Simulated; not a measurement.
## A failed many-body run on CaTiO3 (Perovskite)

What is wrong with this input for CaTiO3 (Perovskite)?

Calculated with an electronic-structure code; G0W0 on LDA, plane waves, PAW.

### Step 1. The structure

The structure is orthorhombic, space group Pnma (No. 62). The conventional cell has a = 5.440 Å, b = 7.639 Å, c = 5.380 Å, α = 90.00°, β = 90.00°, γ = 90.00°. Nearest to Ca lie 10 O at 2.36 to 3.05 Å. Nearest to Ti lie 6 O at 1.95 to 1.96 Å. O has 2 Ti at 1.95 Å and 4 Ca at 2.36 to 3.05 Å nearest. Nearest to O lie 2 Ti at 1.96 Å and 3 Ca at 2.38 to 2.66 Å. Farther neighbours and most contacts between anions are not listed.

The cell and positions come from the Crystallography Open Database and are kept as given unless a step says otherwise. The default PAW set here is soft_2. Its files were made with PBE.

### Step 2. First try

input.yaml

```yaml
crystal:
  lattice:
    - [5.44, 0.0, 0.0]
    - [0.0, 7.639, 0.0]
    - [0.0, 0.0, 5.38]
  atoms:
    - { symbol: Ca, position: [0.0356, 0.25, 0.00648] }
    - { symbol: Ca, position: [0.9644, 0.75, 0.99352] }
    - { symbol: Ca, position: [0.4644, 0.75, 0.50648] }
    - { symbol: Ca, position: [0.5356, 0.25, 0.49352] }
    - { symbol: Ti, position: [0.5, 0.0, 0.0] }
    - { symbol: Ti, position: [0.5, 0.5, 0.0] }
    - { symbol: Ti, position: [0.0, 0.0, 0.5] }
    - { symbol: Ti, position: [0.0, 0.5, 0.5] }
    - { symbol: O, position: [0.9839, 0.25, 0.5711] }
    - { symbol: O, position: [0.0161, 0.75, 0.4289] }
    - { symbol: O, position: [0.5161, 0.75, 0.0711] }
    - { symbol: O, position: [0.4839, 0.25, 0.9289] }
    - { symbol: O, position: [0.2888, 0.0373, 0.2897] }
    - { symbol: O, position: [0.7112, 0.5373, 0.7103] }
    - { symbol: O, position: [0.2112, 0.9627, 0.7897] }
    - { symbol: O, position: [0.7888, 0.4627, 0.2103] }
    - { symbol: O, position: [0.7112, 0.9627, 0.7103] }
    - { symbol: O, position: [0.2888, 0.4627, 0.2897] }
    - { symbol: O, position: [0.7888, 0.0373, 0.2103] }
    - { symbol: O, position: [0.2112, 0.5373, 0.7897] }
kpoints:
  mp_grid: { grid: [2, 2, 2] }
hamiltonian:
  xc: lda
scf:
  occupations: { method: fixed }
gw:
  n_empty_bands: 100000
  ecut_chi: 80
  qp_bands: [v4, c4]
  qp_kpoints: band_edges
  screening: { model: contour_deformation }
```

Started as:

```sh
> dft run input.yaml --threads 24 --pin off --max-ram 82944MiB --backend cuda --events-out ev --progress --plain --runs-dir out --devices 1 --max-vram 78GiB
```

Numbers of over 12 decimals in the logs are rounded to 6 here.

Output:

```text
Error: inconsistent input (gw.n_empty_bands, basis.ecutwfc): the count of 100080 bands up to the last of gw.n_empty_bands exceeds the smallest per-k basis n_pw = 4351 of the GW NSCF pass (the SCF k-mesh) (at k = [0.000000, 0.000000, 0.000000] in reciprocal lattice vectors) — raise basis.ecutwfc, or ask for fewer bands where the run can do with them
```

Wall time 0.09 s (24 threads of Arm Neoverse V2, shared host); peak memory 0.053 GiB.

**Diagnosis.**

The program refused the input before any cycle.

The program's message: “Error: inconsistent input (gw.n_empty_bands, basis.ecutwfc): the count of 100080 bands up to the last of gw.n_empty_bands exceeds the smallest per-k basis n_pw = 4351 of the GW NSCF pass (the SCF k-me …”

The fault: more bands than plane waves. A basis holds no more bands than it has plane waves.

### Step 3. A better input

Now the one-shot GW correction: screening in the RPA, then the self-energy of the levels asked for.

input.yaml: that of step 2 with these lines changed.

```diff
@@ -33,4 +33,4 @@
 gw:
-  n_empty_bands: 100000
-  ecut_chi: 80
+  n_empty_bands: 433
+  ecut_chi: 90
   qp_bands: [v4, c4]
```

Output:

```text
GPUs: using 1 of 1 available (devices: 1).
[...]
Crystal: 20 atoms, lattice volume = 223.572 Å³
Basis set: ecut = 420 eV, 4351 PW (Γ)
Bands: 100, of which v1, the nominal top of the filled ones, is band 80 counted from 1 (79 counted from 0)
Symmetry: 8 space group operations
[...]
k-points: 8
[...]
SCF iter   1: F=—  HF=-23590.520643 eV  |F-HF|=—  |Δ(HF+E_count)|=         —  Δρ=1.85e-2  dr2=6.97e-1  ethr=1.77e-3  ⟨swp⟩=4.1  Hψ=2822  notcnv=0  defer=122
[...]
SCF iter   8: F=-23590.357569 eV  HF=-23590.357569 eV  |F-HF|=8.66e-9  |Δ(HF+E_count)|=   2.35e-7  Δρ=4.07e-6  dr2=2.96e-8  ethr=6.25e-11  ⟨swp⟩=1.0  Hψ=1898  notcnv=0
SCF 1 converged in 8 iterations: F = -23590.357569 eV  dr2 = 2.96e-8
[...]
NSCF: frozen V_eff on 8 k-points
[...]
SCF converged after 8 iterations
[...]
0    84     11.2033   -13.0283    -6.9011   -21.6425  0.7258    13.0053    12.9163  root
     1    77      8.2566   -25.2876     4.8631   -20.3617  0.7130     8.1937     8.1939  root
     1    78      8.2566   -25.2876     4.8631   -20.3617  0.7130     8.1937     8.1939  root
     1    79      8.4154   -25.4694     4.8255   -20.5846  0.7153     8.3561     8.3562  root
     1    80      8.4154   -25.4694     4.8255   -20.5846  0.7153     8.3561     8.3562  root
     1    81     11.9412   -14.0835    -6.5881   -22.3359  0.7152    13.6914    13.6056  root
     1    82     11.9412   -14.0835    -6.5881   -22.3359  0.7152    13.6914    13.6056  root
     1    83     11.9795   -14.4073    -6.4219   -22.4624  0.7135    13.6947    13.6127  root
[...]
5    83     12.3920   -14.8254    -6.7122   -23.2363  0.7077    14.1910    14.0907  root ?
     5    84     12.3920   -14.8254    -6.7122   -23.2363  0.7077    14.1910    14.0907  root ?
[...]
7    81     11.9729   -14.2703    -6.5815   -22.5039  0.7127    13.7111    13.6250  root
     7    82     11.9729   -14.2703    -6.5815   -22.5039  0.7127    13.7111    13.6250  root
     7    83     11.9729   -14.2703    -6.5815   -22.5039  0.7127    13.7111    13.6250  root
     7    84     11.9729   -14.2703    -6.5815   -22.5039  0.7127    13.7111    13.6250  root
```

Wall time 4.3 s (1 × NVIDIA GB200 (shared by 2 runs) with 24 threads); peak memory 1.8 GiB.

The column dr2 measures how far the density is from self-consistency, as an energy; F and HF (Harris–Foulkes) agree once it is small.

This step gave:

```yaml
bands_summed: 513
rpa_eps_infinity_on_this_mesh_eigenvalues: 6.751, 7.209, 7.638
plane_waves_in_the_screening_matrix: 427
q_points_in_the_mesh: 8
g0w0_gap_on_the_mesh: 3.974 eV
k_of_the_valence_top: 0, 0, 0
k_of_the_conduction_bottom: 0, 0, 0
starting_gap_on_the_mesh: 2.295 eV
z_at_the_valence_top: 0.7253
z_at_the_conduction_bottom: 0.7326
least_direct_g0w0_gap_on_the_computed_points: 3.974 eV
```

The gap on the mesh goes from 2.29 eV to 3.97 eV, a correction of +1.68 eV. Between the two edge states, bare exchange in place of the xc potential would open the gap by 12.87 eV, and correlation takes back 11.20 eV.

### Step 4. Summary of results

- first try: refused after 0.09 s
- better run: G0W0 gap on the mesh 3.97 eV (2×2×2 mesh, 433 empty bands, screening to 90 eV)

**Reading.** The second run differs in: empty bands and screening cutoff (eV). Bands and cutoff are finite, so the gap is not at the basis limit. The miss can reach some tenths of an eV and take either sign; the mesh is an error of its own. The 2×2×2 mesh is coarse for this cell (its supercell is 11 Å along the shortest edge). The RPA ε∞ on it, from the LDA start, is 6.75, 7.21 and 7.64; such meshes misread the long-range screening, most where the gap is narrow.

[Paths, hosts, dates, memory and timing lines, banners, echoed tables and standing remarks are left out of the program output.]

[Logs are printed without paths, hosts, clocks, repeated set-up lines and the standing remarks that a program may print on its own settings, such as how far it seeks lower states.]

[Runs of the session that timed out or met a known fault of the program may be left out.]

[Cells called generated may have been cut or substituted from an entry of the Crystallography Open Database or the Materials Project.]

[Hosts, paths, dates, database ids (printed as entryN), source tags and the programs' standing remarks are cut or masked in the printed files.]
